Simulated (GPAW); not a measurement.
The Mg K edge of atom 3 in MgSe (P6_3mc), with 4 Se at 2.57 Å (tetrahedral, site symmetry 3m), was computed in 3 ways: full core hole (charged cell), half core hole and no core hole. Program and functional: GPAW, LDA, Gaussian full width 0.9 eV up to 4 eV, rising linearly to 3.5 eV at 25 eV; cells of 4 and 12 atoms (the run without a hole in the smaller).

Each run is counted from its own lowest empty level or Fermi level and scaled to a mean of 1 over its first 20 eV.

```csv
E (eV),run 1,run 2,run 3
-2.0,0.00,0.00,0.00
-1.5,0.00,0.00,0.00
-1.0,0.00,0.00,0.00
-0.5,0.00,0.00,0.00
0.0,0.00,0.00,0.00
0.5,0.03,0.02,0.01
1.0,0.18,0.15,0.10
1.5,0.84,0.61,0.38
2.0,2.13,1.20,0.71
2.5,2.40,1.18,0.64
3.0,1.79,1.08,0.67
3.5,1.71,1.43,0.90
4.0,1.88,1.65,1.05
4.5,2.01,2.00,1.52
5.0,1.70,1.78,1.62
5.5,1.19,1.37,1.41
6.0,1.05,1.23,1.30
6.5,1.02,1.19,1.27
7.0,1.01,1.18,1.33
7.5,0.97,1.13,1.31
8.0,0.93,1.06,1.18
8.5,0.89,0.99,1.02
9.0,0.84,0.92,0.92
9.5,0.84,0.91,0.96
10.0,0.91,0.97,1.10
10.5,0.99,1.08,1.22
11.0,1.02,1.17,1.27
11.5,0.98,1.15,1.20
12.0,0.89,1.06,1.10
12.5,0.80,0.94,1.05
13.0,0.74,0.87,1.07
13.5,0.72,0.84,1.10
14.0,0.73,0.84,1.08
14.5,0.75,0.85,1.03
15.0,0.79,0.89,0.98
15.5,0.82,0.92,0.98
16.0,0.82,0.93,1.00
16.5,0.81,0.91,1.02
17.0,0.78,0.89,1.03
17.5,0.76,0.87,1.02
18.0,0.74,0.85,1.01
18.5,0.72,0.82,0.99
19.0,0.70,0.80,0.96
19.5,0.68,0.78,0.94
20.0,0.68,0.77,0.91
20.5,0.68,0.77,0.89
21.0,0.67,0.76,0.87
21.5,0.66,0.75,0.86
22.0,0.65,0.74,0.85
22.5,0.63,0.72,0.84
23.0,0.61,0.69,0.82
23.5,0.59,0.67,0.80
24.0,0.58,0.65,0.78
24.5,0.57,0.63,0.75
25.0,0.56,0.62,0.73
25.5,0.57,0.61,0.71
26.0,0.58,0.62,0.70
26.5,0.59,0.63,0.69
27.0,0.60,0.65,0.69
27.5,0.62,0.66,0.70
28.0,0.63,0.67,0.72
28.5,0.63,0.68,0.73
29.0,0.63,0.68,0.75
29.5,0.63,0.68,0.76
30.0,0.63,0.67,0.77
30.5,0.63,0.67,0.76
31.0,0.63,0.67,0.76
31.5,0.63,0.68,0.75
32.0,0.64,0.69,0.74
```

Q: Which run is which?

Run 1: full core hole (charged cell) (area from −2 to 6 eV 8.2, main maxima 2.3 eV (2.48), 4.5 eV (2.01), 11.0 eV (1.02) and 15.8 eV (0.82)). Run 2: half core hole (area from −2 to 6 eV 6.5, main maxima 2.2 eV (1.28), 4.6 eV (2.02), 11.2 eV (1.17) and 15.9 eV (0.93)). Run 3: no core hole (area from −2 to 6 eV 4.8, main maxima 2.1 eV (0.72), 4.8 eV (1.66), 7.2 eV (1.34), 11.0 eV (1.27) and 13.6 eV (1.10)). With each curve scaled to its own mean, the area from −2 to 6 eV with the hole is 8.2 against 4.8, and the centre of weight from −1 to 20 eV moves by -1.8 eV: the hole pulls the absorber's empty states down.

Measured cost of this study's runs, whether or not they are used above (GPAW, LDA, MgSe, cutoff 430 eV), all on 4 MPI ranks of Arm Neoverse V2, shared host:

| run | atoms | k-mesh | spectrum's k-mesh | empty bands | core hole | wall time |
| --- | --- | --- | --- | --- | --- | --- |
| SCF | 4 | 7×7×4 | – | – | – | 24 s |
| core-level spectrum | 4 | 7×7×4 | 6×6×4 | 66 | – | 75 s |
| core-level spectrum | 12 | 3×3×3 | 4×4×4 | 190 | FCH | 8 min |
| core-level spectrum | 12 | 3×3×3 | 4×4×4 | 190 | HCH | 8 min |

[Banner, clock and machine lines of the logs are left out without a mark of their own.]

[Logs are printed without paths, hosts, clocks, repeated set-up lines and the standing remarks that a program may print on its own settings, such as how far it seeks lower states.]

[Hosts, paths, dates, database ids (printed as entryN), source tags and the programs' standing remarks are cut or masked in the printed files.]

[Lists of maxima count a maximum above −3 eV only where it reaches 4 % of the highest in the window and stands out from its surroundings by 2 % of it (1.5 % where it reaches 55 %); shoulders and weaker maxima are passed over, and of the rest the first, up to two pre-edge ones and the few strongest are named.]
